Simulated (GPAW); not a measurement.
# How little is enough? Convergence of the optics of SnO2 (Cassiterite)

Aim: the local-field cutoff that the static response and the spectrum of SnO2 (Cassiterite) need.

Program: GPAW 26.7.0. Level of theory: DFT, PBE, plane-wave PAW (GPAW data sets), scalar-relativistic, RPA, optical limit. Results are calculated unless marked as measured.

### 1. The starting structure

The structure is tetragonal, space group P4_2/mnm (No. 136). The conventional cell has a = 4.738 Å, b = 4.738 Å, c = 3.187 Å, α = 90.00°, β = 90.00°, γ = 90.00°. Nearest to Sn lie 6 O at 2.05 to 2.06 Å. Nearest to O lie 3 Sn at 2.05 to 2.06 Å. Farther neighbours and most contacts between anions are not listed.

Coordinates:

```cif
data_structure
_symmetry_space_group_name_H-M 'P 1'
_symmetry_Int_Tables_number 1
_cell_length_a 4.7380
_cell_length_b 4.7380
_cell_length_c 3.1865
_cell_angle_alpha 90.000
_cell_angle_beta 90.000
_cell_angle_gamma 90.000
_cell_volume 71.53
loop_
_atom_site_label
_atom_site_type_symbol
_atom_site_fract_x
_atom_site_fract_y
_atom_site_fract_z
_atom_site_occupancy
Sn1 Sn 0.50000 0.50000 0.50000 1
Sn2 Sn 0.00000 0.00000 0.00000 1
O3 O 0.80710 0.19290 0.50000 1
O4 O 0.69290 0.69290 0.00000 1
O5 O 0.19290 0.80710 0.50000 1
O6 O 0.30710 0.30710 0.00000 1
```

### 2. Spectrum

Transitions between filled and empty bands, summed over the zone, give the optical response, so mesh, band count and broadening shape it.

The size of the dielectric matrix is changed.

File df.py:

```python
from gpaw.response.df import DielectricFunction

df = DielectricFunction('full.gpw', frequencies={'type': 'nonlinear', 'domega0': 0.03, 'omega2': 8},
                        ecut=15,
                        eta=0.12,
                        nbands=66,
                        txt='df.txt')
for direction in ['x']:
    df.get_dielectric_function(xc='RPA', direction=direction, filename=f'df_{direction}.csv')
```

Started as:

```
OMP_NUM_THREADS=1 python df.py
```

Numbers of over 12 decimals in the logs are rounded to 6 here.

The log of the run:

```text
Using integrator: PointIntegrator
NonLinearFrequencyDescriptor(from 0.000 to 57.539 eV, 483 points)
Nonperiodic BCs:  [False False False]
Using integrator: PointIntegrator
NonLinearFrequencyDescriptor(from 0.000 to 57.539 eV, 483 points)
Nonperiodic BCs:  [False False False]

Calculating chi0 body with:
    Ground state adapter containing:
    Number of spins: 1
    Number of kpoints: 490
    Number of irreducible kpoints: 96
    Number of completely occupied states: 26
    Number of partially occupied states: 26

    Linear response parametrization:
    q_c: [0.0, 0.0, 0.0]
[...]
Calculating chi0 optical extensions with:
    Ground state adapter containing:
    Number of spins: 1
    Number of kpoints: 490
    Number of irreducible kpoints: 96
    Number of completely occupied states: 26
    Number of partially occupied states: 26

    Linear response parametrization:
    Number of frequency points: 483
    Planewave cutoff: 15.0
    Number of bands: 66
    Number of planewaves: 11
    Broadening (eta): 0.12
Integrating chi0 head and wings.

Symmetries of q_c:
    Direct symmetries (Uq -> q): 8
    Indirect symmetries (TUq -> q): 0
In total 8 allowed symmetries.

96 groups of equivalent kpoints. 80.408163% reduction.

Integral kind: spectral function wings
```

The job ended after 1.8 min (1 thread of Arm Neoverse N1, shared host; peak memory 0.27 GiB).

Values under the direct gap are tails of Lorentzian lines. Table of Im ε, E ∥ x by photon energy; read off at these points:

```
photon energy (eV)  Im ε, E ∥ x
             0.000            0
             0.250      0.00564
             0.500       0.0117
             0.750       0.0188
             1.000       0.0278
             1.250       0.0409
             1.500       0.0644
             1.750        0.128
             2.000        0.500
             2.250        0.365
             2.500        0.715
             2.750        0.936
             3.000         1.31
             3.058         1.48
             3.250         1.08
             3.500        0.989
             3.750         1.04
             4.000         1.29
             4.250         1.44
             4.500         1.18
             4.750         1.20
             5.000         1.55
             5.250         1.28
             5.500         1.45
             5.750         2.00
             6.000         2.47
             6.250         2.51
             6.500         3.16
             6.750         3.87
             6.930         4.13
             7.000         3.94
             7.250         3.75
             7.500         2.85
             7.750         2.62
             8.000         2.43
             8.250         2.84
             8.500         2.58
             8.750         2.82
             9.000         3.53
             9.250         3.30
             9.500         3.67
             9.750         4.89
             9.820         4.92
            10.000         4.30
            10.250         3.52
            10.500         3.31
            10.750         3.03
            11.000         3.06
            11.250         2.48
            11.500         2.73
            11.633         2.98
            11.750         2.92
            12.000         2.40
            12.250         2.47
            12.500         2.44
            12.750         2.65
            13.000         2.90
            13.250         3.19
            13.500         3.33
            13.750         3.63
```

The most distinct maxima of the Im ε, E ∥ x lie at 6.93 and 9.82 eV, the highest at 9.82 eV. 

### 3. Local-field cutoff

This series holds local fields. The dielectric matrix grows with this cutoff, and its cost grows faster.

df.py: that of step 2 with these lines changed.

```diff
@@ -3,3 +3,3 @@
 df = DielectricFunction('full.gpw', frequencies={'type': 'nonlinear', 'domega0': 0.03, 'omega2': 8},
-                        ecut=15,
+                        ecut=25,
                         eta=0.12,
```

The other runs of the series differ from it in this setting alone.

```
local-field cutoff  electronic dielectric constant ε∞ along x  against the last (%)  main peak (eV)  curve against the last (%)     time  memory (GiB)
             15 eV                                      4.221                 +4.29            9.79                         8.6  1.8 min          0.27
             25 eV                                       4.21                 +4.02            9.80                         8.2  1.8 min          0.27
             35 eV                                      4.138                 +2.23            9.79                         4.8  1.8 min          0.28
             90 eV                                      4.096                 +1.20            9.80                         2.4    2 min          0.74
            110 eV                                      4.066                 +0.46            9.81                         0.8  2.1 min          0.96
            140 eV                                      4.048                 +0.00            9.81                         0.0  2.6 min           1.8
```

The curve's departure is the area between Im ε of a run and of the last, over the area under the last, as far as both reach. Times are for 1 thread of Arm Neoverse N1, shared host.

The Im ε has structure finer than the step of the table below, so its rows give means over 0.5 eV, whole bins alone (the curve runs from 0 to 14.0 eV). Peaks (eV: height): 15 eV 6.93: 4.13, 9.82: 4.92; 90 eV 3.06: 1.46, 6.93: 4.01, 9.82: 4.61; 140 eV 6.93: 3.96, 9.82: 4.62.

The runs together. The Im ε by photon energy; means over each step:

```
photon energy (eV)   15 eV   90 eV  140 eV
               0.5  0.0119  0.0116  0.0112
               1.0  0.0285  0.0279  0.0269
               1.5  0.0706  0.0693  0.0669
               2.0   0.394   0.388   0.376
               2.5   0.723   0.708   0.680
               3.0    1.10    1.09    1.04
               3.5    1.03    1.02   0.972
               4.0    1.30    1.29    1.23
               4.5    1.19    1.19    1.13
               5.0    1.41    1.42    1.34
               5.5    1.52    1.51    1.40
               6.0    2.38    2.38    2.25
               6.5    3.15    3.08    2.95
               7.0    3.89    3.76    3.72
               7.5    3.00    2.90    2.89
               8.0    2.59    2.41    2.38
               8.5    2.69    2.47    2.43
               9.0    3.35    3.11    3.07
               9.5    3.83    3.50    3.44
              10.0    4.28    4.01    4.03
              10.5    3.29    3.11    3.15
              11.0    2.92    2.84    2.92
              11.5    2.73    2.52    2.58
              12.0    2.52    2.28    2.33
              12.5    2.49    2.14    2.18
              13.0    2.93    2.39    2.42
              13.5    3.38    2.72    2.76
```

From 110 eV on, the result stays within 1 % of the last run, at 83 % of its time. The whole curve is within 5 % from 35 eV on.

### 4. Results

```yaml
local_field_cutoff: 110 eV (4.066, 2.1 min)
```

**Reading.** Settings that hold the static response within 1 %: local-field cutoff: 110 eV. The cheapest run is off by 4.3 %. For the whole curve within 5 %: local-field cutoff: 35 eV. The other settings weren't varied here. Convergence concerns the numerics only. Excitons and phonon-assisted transitions are missing; PBE gaps are as a rule too small, which pulls the onset down and ε∞ up. Spin-orbit coupling is left out although heavy atoms are present. The sum runs over mesh points, so small or evenly spaced maxima can still be ripples of the mesh. The local-field cutoff is low, so local fields may not be converged. In this version of GPAW the matrix elements of the optical limit are incomplete, which can lower ε − 1 by up to a tenth where first-row anions or d states rule, and shift it by more in d metals.

[Machine, clock and banner lines and Python warnings are left out of the logs.]

[Logs are printed without paths, hosts, clocks, repeated set-up lines and the standing remarks that a program may print on its own settings, such as how far it seeks lower states.]

[Hosts, paths, dates, database ids (printed as entryN), source tags and the programs' standing remarks are cut or masked in the printed files.]
